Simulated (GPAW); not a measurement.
**CuI (Marshite): changed settings of a GW run in GPAW**

What do changed inputs do to GW on CuI (Marshite)?

Main program and level: GPAW 26.7.0; PBE and many-body steps on it, plane waves.

The database entry behind the starting cell differs from later determinations by our own check (about 0.15 % long (mineral sample)), so it need not match the best structure at ambient conditions.

## (1) Starting point

Symmetry: F-43m, No. 216, cubic system. The conventional cell has a = 6.063 Å, b = 6.063 Å, c = 6.063 Å, α = 90.00°, β = 90.00°, γ = 90.00°. Cu has 4 I at 2.63 Å nearest. Nearest to I lie 4 Cu at 2.63 Å. Farther neighbours and most contacts between anions are not listed.

Structure file:

```
Cu I
1.0
     0.00000    3.03150    3.03150
     3.03150    0.00000    3.03150
     3.03150    3.03150    0.00000
Cu I
1 1
Cartesian
  1.5157 1.5157 1.5157
  0.0000 0.0000 0.0000
```

The cell and positions come from the Crystallography Open Database and are kept as given unless a step says otherwise. Spin-orbit coupling is left out unless a step names it.

## (2) Base

This step: GPAW 26.7.0; G0W0 on PBE, plane waves, PAW.

Now the one-shot GW correction: screening in the RPA, then the self-energy of the levels asked for.

File run.py:

```python
import json
import numpy as np
from gpaw.mpi import world
from gpaw.response.g0w0 import G0W0

gw = G0W0('full.gpw',
    filename='gw',
    kpts=[0],
    bands=(7, 11),
    ecut=150,
    nbands=232,
    integrate_gamma='WS',
    ppa=True)
gw.calculate()
res = {mode: {k: v for k, v in r.items() if k != 'sigma_eskwn'}
       for mode, r in gw.all_results.items()}

if world.rank == 0:
    with open('result.json', 'w') as f:
        json.dump(res, f, default=lambda x: x.tolist())
```

Started as:

```
> mpirun -n 4 gpaw python run.py
```

Numbers of over 12 decimals in the logs are rounded to 6 here.

What it wrote:

```text
Using integrator: PointIntegrator
FrequencyGridDescriptor(from 0.000+0.000j to 0.000+27.211j eV, 2 points)
Nonperiodic BCs:  [False False False]
Using integrator: PointIntegrator
FrequencyGridDescriptor(from 0.000+0.000j to 0.000+27.211j eV, 2 points)
Nonperiodic BCs:  [False False False]
  ___  _ _ _
 |   || | | |
 | | || | | |
 |__ ||_____|
 |___|

BZ k-points: Symmetries present (total): 24

  [... matrices ...]
64 k-points: 4 x 4 x 4 Monkhorst-Pack grid + [1/8,1/8,1/8]
8 k-points in the irreducible part of the Brillouin zone
       k-points in crystal coordinates                weights
   0:     0.00000000    0.00000000    0.00000000          1/64
   1:     0.25000000    0.25000000    0.00000000          6/64
   2:     0.25000000    0.25000000    0.25000000          8/64
   3:     0.50000000    0.25000000   -0.25000000          6/64
   4:     0.50000000    0.25000000    0.25000000         12/64
   5:     0.50000000    0.50000000    0.00000000          3/64
   6:     0.50000000    0.50000000    0.25000000         24/64
   7:     0.50000000    0.50000000    0.50000000          4/64

Distributing spins, k-points and bands (1 x 1 x 4) over 4 processes
Number of blocks: 1

Quasi particle states:
k-points (IBZ indices): [0]
Band range: (7, 11)
  [... matrices ...]
Computational parameters:
Plane wave cut-off: 150 eV
Number of bands: 232
Coulomb cutoff: None
Broadening: 0.1 eV

fxc modes: GW
Kernel: RPA
Using Godby-Needs plasmon-pole approximation:
  Fitting energy: i*E0, E0 = 1.000 Hartree
Summing all q:

Calculating screened Coulomb potential
No Coulomb truncation
FrequencyGridDescriptor(from 0.000+0.000j to 0.000+27.211j eV, 2 points)
Removing empty qpoint cache files...

Calculating chi0 body with:
    Ground state adapter containing:
    Number of spins: 1
    Number of kpoints: 64
    Number of irreducible kpoints: 8
    Number of completely occupied states: 9
    Number of partially occupied states: 9
    Occupied states memory: 2.145767 M / cpu

    Linear response parametrization:
    q_c: [0.0, 0.0, 0.0]
    Number of frequency points: 2
    Planewave cutoff: 150.0
    Number of bands: 232
    Number of planewaves: 259
    Broadening (eta): 1e-06
    comm.size: 4
    kncomm.size: 4
    blockcomm.size: 1

    Memory estimate of potentially large arrays:
        chi0_wGG: 2.047150 M / cpu
Integrating chi0 body.

Symmetries of q_c:
    Direct symmetries (Uq -> q): 24
    Indirect symmetries (TUq -> q): 24
In total 48 allowed symmetries.

  [... matrices ...]
8 groups of equivalent kpoints. 87.5% reduction.

Integral kind: response function
Integrating chi0 head and wings.

Symmetries of q_c:
    Direct symmetries (Uq -> q): 24
    Indirect symmetries (TUq -> q): 24
In total 48 allowed symmetries.

  [... matrices ...]
8 groups of equivalent kpoints. 87.5% reduction.

Integral kind: response function wings

Calculating chi0 body with:
    Ground state adapter containing:
    Number of spins: 1
    Number of kpoints: 64
    Number of irreducible kpoints: 8
    Number of completely occupied states: 9
    Number of partially occupied states: 9
    Occupied states memory: 2.145767 M / cpu

[... the further q-points ...]

Results:
f:      Occupation numbers
eps:     KS-eigenvalues [eV]
vxc:     KS vxc [eV]
exx:     Exact exchange [eV]
sigma:   Self-energies [eV]
dsigma:  Self-energy derivatives
Z:       Renormalization factors
qp:      QP-energies [eV]

k-point 0 (0): (0.000, 0.000, 0.000)                GW
band       f     eps     vxc     exx   sigma  dsigma       Z      qp
                                                                   GW
   7   1.000   4.474 -30.038 -36.126   5.369  -0.352   0.740   3.943
   8   1.000   4.474 -30.038 -36.126   5.369  -0.352   0.740   3.943
   9   0.000   5.612 -12.444  -8.089  -3.914  -0.232   0.812   5.970
  10   0.000   9.359 -11.141  -6.681  -4.183  -0.243   0.805   9.582
```

Run time: 56 s. Hardware: 4 MPI ranks of Intel Xeon Platinum 8488C (Sapphire Rapids), shared host; peak memory 1.5 GiB; 3.7 min of CPU time.

Numbers from this step:

```
G0W0 gap on the points computed              : 2.027 eV
least direct G0W0 gap on the computed points : 2.027 eV
Z at the valence top                         : 0.7398
Z at the conduction bottom                   : 0.8118
starting gap on the mesh                     : 1.138 eV
k of the valence top                         : 0, 0, 0
k of the conduction bottom                   : 0, 0, 0
```

The gap on the mesh goes from 1.14 eV to 2.03 eV, a correction of +0.89 eV.

## (3) Treatment of q = 0

Edit run.py of step 2 so:

```diff
@@ -11,3 +11,3 @@
     nbands=232,
-    integrate_gamma='WS',
+    integrate_gamma='reciprocal',
     ppa=True)
```

Started as:

```
> mpirun -n 4 gpaw python run.py
```

What it wrote:

```text
Using integrator: PointIntegrator
FrequencyGridDescriptor(from 0.000+0.000j to 0.000+27.211j eV, 2 points)
Nonperiodic BCs:  [False False False]
Using integrator: PointIntegrator
FrequencyGridDescriptor(from 0.000+0.000j to 0.000+27.211j eV, 2 points)
Nonperiodic BCs:  [False False False]
  ___  _ _ _
 |   || | | |
 | | || | | |
 |__ ||_____|
 |___|

BZ k-points: Symmetries present (total): 24

  [... matrices ...]
64 k-points: 4 x 4 x 4 Monkhorst-Pack grid + [1/8,1/8,1/8]
8 k-points in the irreducible part of the Brillouin zone
       k-points in crystal coordinates                weights
   0:     0.00000000    0.00000000    0.00000000          1/64
   1:     0.25000000    0.25000000    0.00000000          6/64
   2:     0.25000000    0.25000000    0.25000000          8/64
[...]
6:     0.50000000    0.50000000    0.25000000         24/64
   7:     0.50000000    0.50000000    0.50000000          4/64

Distributing spins, k-points and bands (1 x 1 x 4) over 4 processes
Number of blocks: 1

Quasi particle states:
k-points (IBZ indices): [0]
Band range: (7, 11)
  [... matrices ...]
Computational parameters:
Plane wave cut-off: 150 eV
Number of bands: 232
Coulomb cutoff: None
Broadening: 0.1 eV

fxc modes: GW
Kernel: RPA
Using Godby-Needs plasmon-pole approximation:
  Fitting energy: i*E0, E0 = 1.000 Hartree
Summing all q:

Calculating screened Coulomb potential
No Coulomb truncation
FrequencyGridDescriptor(from 0.000+0.000j to 0.000+27.211j eV, 2 points)
Removing empty qpoint cache files...

Calculating chi0 body with:
    Ground state adapter containing:
    Number of spins: 1
    Number of kpoints: 64
    Number of irreducible kpoints: 8
    Number of completely occupied states: 9
    Number of partially occupied states: 9
    Occupied states memory: 2.145767 M / cpu

    Linear response parametrization:
    q_c: [0.0, 0.0, 0.0]
    Number of frequency points: 2
    Planewave cutoff: 150.0
    Number of bands: 232
    Number of planewaves: 259
    Broadening (eta): 1e-06
    comm.size: 4
    kncomm.size: 4
    blockcomm.size: 1

    Memory estimate of potentially large arrays:
        chi0_wGG: 2.047150 M / cpu
Integrating chi0 body.

Symmetries of q_c:
    Direct symmetries (Uq -> q): 24
    Indirect symmetries (TUq -> q): 24
In total 48 allowed symmetries.

  [... matrices ...]
8 groups of equivalent kpoints. 87.5% reduction.

Integral kind: response function
Integrating chi0 head and wings.

Symmetries of q_c:
    Direct symmetries (Uq -> q): 24
    Indirect symmetries (TUq -> q): 24
In total 48 allowed symmetries.

  [... matrices ...]
8 groups of equivalent kpoints. 87.5% reduction.

Integral kind: response function wings

Calculating chi0 body with:
    Ground state adapter containing:
    Number of spins: 1
    Number of kpoints: 64
    Number of irreducible kpoints: 8
    Number of completely occupied states: 9
    Number of partially occupied states: 9
    Occupied states memory: 2.145767 M / cpu

[... the further q-points ...]

Results:
f:      Occupation numbers
eps:     KS-eigenvalues [eV]
vxc:     KS vxc [eV]
exx:     Exact exchange [eV]
sigma:   Self-energies [eV]
dsigma:  Self-energy derivatives
Z:       Renormalization factors
qp:      QP-energies [eV]

k-point 0 (0): (0.000, 0.000, 0.000)                GW
band       f     eps     vxc     exx   sigma  dsigma       Z      qp
                                                                   GW
   7   1.000   4.474 -30.038 -36.126   5.169  -0.339   0.747   3.788
   8   1.000   4.474 -30.038 -36.126   5.169  -0.339   0.747   3.788
   9   0.000   5.612 -12.444  -8.089  -3.747  -0.220   0.820   6.110
  10   0.000   9.359 -11.141  -6.681  -3.977  -0.230   0.813   9.752
```

Wall time 56 s (4 MPI ranks); peak memory 1.5 GiB; 3.7 min of CPU time.

Numbers from this step:

| Property | Result |
| --- | --- |
| G0W0 gap on the points computed | 2.322 eV |
| least direct G0W0 gap on the computed points | 2.322 eV |
| Z at the valence top | 0.7469 |
| Z at the conduction bottom | 0.8197 |
| starting gap on the mesh | 1.138 eV |
| k of the valence top | 0, 0, 0 |
| k of the conduction bottom | 0, 0, 0 |

Against G0W0 in GPAW (4×4×4 mesh, 232 bands, screening to 150 eV, Godby-Needs plasmon pole), the gap moves by +0.295 eV.

## (4) Fit frequency of the plasmon pole

Edit run.py of step 3 so:

```diff
@@ -11,4 +11,5 @@
     nbands=232,
-    integrate_gamma='reciprocal',
-    ppa=True)
+    integrate_gamma='WS',
+    ppa=True,
+    E0=5.0)
 gw.calculate()
```

Started as:

```
> mpirun -n 4 gpaw python run.py
```

What it wrote:

```text
Using integrator: PointIntegrator
FrequencyGridDescriptor(from 0.000+0.000j to 0.000+5.000j eV, 2 points)
Nonperiodic BCs:  [False False False]
Using integrator: PointIntegrator
FrequencyGridDescriptor(from 0.000+0.000j to 0.000+5.000j eV, 2 points)
Nonperiodic BCs:  [False False False]
  ___  _ _ _
 |   || | | |
 | | || | | |
 |__ ||_____|
 |___|

BZ k-points: Symmetries present (total): 24

  [... matrices ...]
64 k-points: 4 x 4 x 4 Monkhorst-Pack grid + [1/8,1/8,1/8]
8 k-points in the irreducible part of the Brillouin zone
[...]
Results:
f:      Occupation numbers
eps:     KS-eigenvalues [eV]
vxc:     KS vxc [eV]
exx:     Exact exchange [eV]
sigma:   Self-energies [eV]
dsigma:  Self-energy derivatives
Z:       Renormalization factors
qp:      QP-energies [eV]

k-point 0 (0): (0.000, 0.000, 0.000)                GW
band       f     eps     vxc     exx   sigma  dsigma       Z      qp
                                                                   GW
   7   1.000   4.474 -30.038 -36.126   5.535  -0.488   0.672   4.103
   8   1.000   4.474 -30.038 -36.126   5.535  -0.488   0.672   4.103
   9   0.000   5.612 -12.444  -8.089  -3.574  -0.290   0.775   6.217
  10   0.000   9.359 -11.141  -6.681  -3.909  -0.309   0.764   9.780
```

Run time: 55 s. Hardware: 4 MPI ranks; peak memory 1.4 GiB; 3.7 min of CPU time.

Numbers from this step:

```
G0W0 gap on the points computed              : 2.114 eV
least direct G0W0 gap on the computed points : 2.114 eV
starting gap on the mesh                     : 1.138 eV
k of the valence top                         : 0, 0, 0
k of the conduction bottom                   : 0, 0, 0
```

Against G0W0 in GPAW (4×4×4 mesh, 232 bands, screening to 150 eV, Godby-Needs plasmon pole), the gap moves by +0.087 eV.

## (5) Fewer bands

Edit run.py of step 4 so:

```diff
@@ -10,6 +10,5 @@
     ecut=150,
-    nbands=232,
+    nbands=19,
     integrate_gamma='WS',
-    ppa=True,
-    E0=5.0)
+    ppa=True)
 gw.calculate()
```

Started as:

```
> mpirun -n 4 gpaw python run.py
```

What it wrote:

```text
Using integrator: PointIntegrator
FrequencyGridDescriptor(from 0.000+0.000j to 0.000+27.211j eV, 2 points)
Nonperiodic BCs:  [False False False]
Using integrator: PointIntegrator
FrequencyGridDescriptor(from 0.000+0.000j to 0.000+27.211j eV, 2 points)
Nonperiodic BCs:  [False False False]
  ___  _ _ _
 |   || | | |
 | | || | | |
 |__ ||_____|
 |___|

BZ k-points: Symmetries present (total): 24

  [... matrices ...]
64 k-points: 4 x 4 x 4 Monkhorst-Pack grid + [1/8,1/8,1/8]
8 k-points in the irreducible part of the Brillouin zone
       k-points in crystal coordinates                weights
   0:     0.00000000    0.00000000    0.00000000          1/64
   1:     0.25000000    0.25000000    0.00000000          6/64
   2:     0.25000000    0.25000000    0.25000000          8/64
[...]
6:     0.50000000    0.50000000    0.25000000         24/64
   7:     0.50000000    0.50000000    0.50000000          4/64

Distributing spins, k-points and bands (1 x 1 x 4) over 4 processes
Number of blocks: 1

Quasi particle states:
k-points (IBZ indices): [0]
Band range: (7, 11)
  [... matrices ...]
Computational parameters:
Plane wave cut-off: 150 eV
Number of bands: 19
Coulomb cutoff: None
Broadening: 0.1 eV

fxc modes: GW
Kernel: RPA
Using Godby-Needs plasmon-pole approximation:
  Fitting energy: i*E0, E0 = 1.000 Hartree
Summing all q:

Calculating screened Coulomb potential
No Coulomb truncation
FrequencyGridDescriptor(from 0.000+0.000j to 0.000+27.211j eV, 2 points)
Removing empty qpoint cache files...

Calculating chi0 body with:
    Ground state adapter containing:
    Number of spins: 1
    Number of kpoints: 64
    Number of irreducible kpoints: 8
    Number of completely occupied states: 9
    Number of partially occupied states: 9
    Occupied states memory: 2.145767 M / cpu

    Linear response parametrization:
    q_c: [0.0, 0.0, 0.0]
    Number of frequency points: 2
    Planewave cutoff: 150.0
    Number of bands: 19
    Number of planewaves: 259
    Broadening (eta): 1e-06
    comm.size: 4
    kncomm.size: 4
    blockcomm.size: 1

    Memory estimate of potentially large arrays:
        chi0_wGG: 2.047150 M / cpu
Integrating chi0 body.

Symmetries of q_c:
    Direct symmetries (Uq -> q): 24
    Indirect symmetries (TUq -> q): 24
In total 48 allowed symmetries.

  [... matrices ...]
8 groups of equivalent kpoints. 87.5% reduction.

Integral kind: response function
Integrating chi0 head and wings.

Symmetries of q_c:
    Direct symmetries (Uq -> q): 24
    Indirect symmetries (TUq -> q): 24
In total 48 allowed symmetries.

  [... matrices ...]
8 groups of equivalent kpoints. 87.5% reduction.

Integral kind: response function wings

Calculating chi0 body with:
    Ground state adapter containing:
    Number of spins: 1
    Number of kpoints: 64
    Number of irreducible kpoints: 8
    Number of completely occupied states: 9
    Number of partially occupied states: 9
    Occupied states memory: 2.145767 M / cpu

[... the further q-points ...]

Results:
f:      Occupation numbers
eps:     KS-eigenvalues [eV]
vxc:     KS vxc [eV]
exx:     Exact exchange [eV]
sigma:   Self-energies [eV]
dsigma:  Self-energy derivatives
Z:       Renormalization factors
qp:      QP-energies [eV]

k-point 0 (0): (0.000, 0.000, 0.000)                GW
band       f     eps     vxc     exx   sigma  dsigma       Z      qp
                                                                   GW
   7   1.000   4.474 -30.038 -36.126   6.017  -0.403   0.713   4.424
   8   1.000   4.474 -30.038 -36.126   6.017  -0.403   0.713   4.424
   9   0.000   5.612 -12.444  -8.089  -2.741  -0.223   0.818   6.932
  10   0.000   9.359 -11.141  -6.681  -2.740  -0.228   0.815  10.760
```

Run time: 9.8 s. Hardware: 4 MPI ranks; peak memory 1.1 GiB.

This step gave:

| Quantity | Value |
| --- | --- |
| G0W0 gap on the points computed | 2.508 eV |
| least direct G0W0 gap on the computed points | 2.508 eV |
| Z at the valence top | 0.7125 |
| Z at the conduction bottom | 0.8179 |
| starting gap on the mesh | 1.138 eV |
| k of the valence top | 0, 0, 0 |
| k of the conduction bottom | 0, 0, 0 |

## (6) Low response cutoff

Edit run.py of step 5 so:

```diff
@@ -9,4 +9,4 @@
     bands=(7, 11),
-    ecut=150,
-    nbands=19,
+    ecut=20,
+    nbands=232,
     integrate_gamma='WS',
```

Started as:

```
> mpirun -n 4 gpaw python run.py
```

What it wrote:

```text
Using integrator: PointIntegrator
FrequencyGridDescriptor(from 0.000+0.000j to 0.000+27.211j eV, 2 points)
Nonperiodic BCs:  [False False False]
Using integrator: PointIntegrator
FrequencyGridDescriptor(from 0.000+0.000j to 0.000+27.211j eV, 2 points)
Nonperiodic BCs:  [False False False]
  ___  _ _ _
 |   || | | |
 | | || | | |
 |__ ||_____|
 |___|

BZ k-points: Symmetries present (total): 24

  [... matrices ...]
64 k-points: 4 x 4 x 4 Monkhorst-Pack grid + [1/8,1/8,1/8]
8 k-points in the irreducible part of the Brillouin zone
       k-points in crystal coordinates                weights
   0:     0.00000000    0.00000000    0.00000000          1/64
   1:     0.25000000    0.25000000    0.00000000          6/64
   2:     0.25000000    0.25000000    0.25000000          8/64
[...]
6:     0.50000000    0.50000000    0.25000000         24/64
   7:     0.50000000    0.50000000    0.50000000          4/64

Distributing spins, k-points and bands (1 x 1 x 4) over 4 processes
Number of blocks: 1

Quasi particle states:
k-points (IBZ indices): [0]
Band range: (7, 11)
  [... matrices ...]
Computational parameters:
Plane wave cut-off: 20 eV
Number of bands: 232
Coulomb cutoff: None
Broadening: 0.1 eV

fxc modes: GW
Kernel: RPA
Using Godby-Needs plasmon-pole approximation:
  Fitting energy: i*E0, E0 = 1.000 Hartree
Summing all q:

Calculating screened Coulomb potential
No Coulomb truncation
FrequencyGridDescriptor(from 0.000+0.000j to 0.000+27.211j eV, 2 points)
Removing empty qpoint cache files...

Calculating chi0 body with:
    Ground state adapter containing:
    Number of spins: 1
    Number of kpoints: 64
    Number of irreducible kpoints: 8
    Number of completely occupied states: 9
    Number of partially occupied states: 9
    Occupied states memory: 2.145767 M / cpu

    Linear response parametrization:
    q_c: [0.0, 0.0, 0.0]
    Number of frequency points: 2
    Planewave cutoff: 20.0
    Number of bands: 232
    Number of planewaves: 15
    Broadening (eta): 1e-06
    comm.size: 4
    kncomm.size: 4
    blockcomm.size: 1

    Memory estimate of potentially large arrays:
        chi0_wGG: 0.00686646 M / cpu
Integrating chi0 body.

Symmetries of q_c:
    Direct symmetries (Uq -> q): 24
    Indirect symmetries (TUq -> q): 24
In total 48 allowed symmetries.

  [... matrices ...]
8 groups of equivalent kpoints. 87.5% reduction.

Integral kind: response function
Integrating chi0 head and wings.

Symmetries of q_c:
    Direct symmetries (Uq -> q): 24
    Indirect symmetries (TUq -> q): 24
In total 48 allowed symmetries.

  [... matrices ...]
8 groups of equivalent kpoints. 87.5% reduction.

Integral kind: response function wings

Calculating chi0 body with:
    Ground state adapter containing:
    Number of spins: 1
    Number of kpoints: 64
    Number of irreducible kpoints: 8
    Number of completely occupied states: 9
    Number of partially occupied states: 9
    Occupied states memory: 2.145767 M / cpu

[... the further q-points ...]

Results:
f:      Occupation numbers
eps:     KS-eigenvalues [eV]
vxc:     KS vxc [eV]
exx:     Exact exchange [eV]
sigma:   Self-energies [eV]
dsigma:  Self-energy derivatives
Z:       Renormalization factors
qp:      QP-energies [eV]

k-point 0 (0): (0.000, 0.000, 0.000)                GW
band       f     eps     vxc     exx   sigma  dsigma       Z      qp
                                                                   GW
   7   1.000   4.474 -30.038 -36.126   3.820  -0.266   0.790   2.683
   8   1.000   4.474 -30.038 -36.126   3.820  -0.266   0.790   2.683
   9   0.000   5.612 -12.444  -8.089  -3.512  -0.219   0.821   6.304
  10   0.000   9.359 -11.141  -6.681  -3.607  -0.228   0.815  10.053
```

Run time: 29 s. Hardware: 4 MPI ranks; peak memory 1.4 GiB.

This step gave:

* G0W0 gap on the points computed: 3.620 eV
* least direct G0W0 gap on the computed points: 3.620 eV
* Z at the valence top: 0.7898
* Z at the conduction bottom: 0.8206
* starting gap on the mesh: 1.138 eV
* k of the valence top: 0, 0, 0
* k of the conduction bottom: 0, 0, 0

(Part 1 of 2 ends here.)

[Paths, hosts, dates, memory and timing lines, banners, echoed tables and standing remarks are left out of the program output.]

[Logs are printed without paths, hosts, clocks, repeated set-up lines and the standing remarks that a program may print on its own settings, such as how far it seeks lower states.]

[Runs of the session that timed out or met a known fault of the program may be left out.]

[Hosts, paths, dates, database ids (printed as entryN), source tags and the programs' standing remarks are cut or masked in the printed files.]
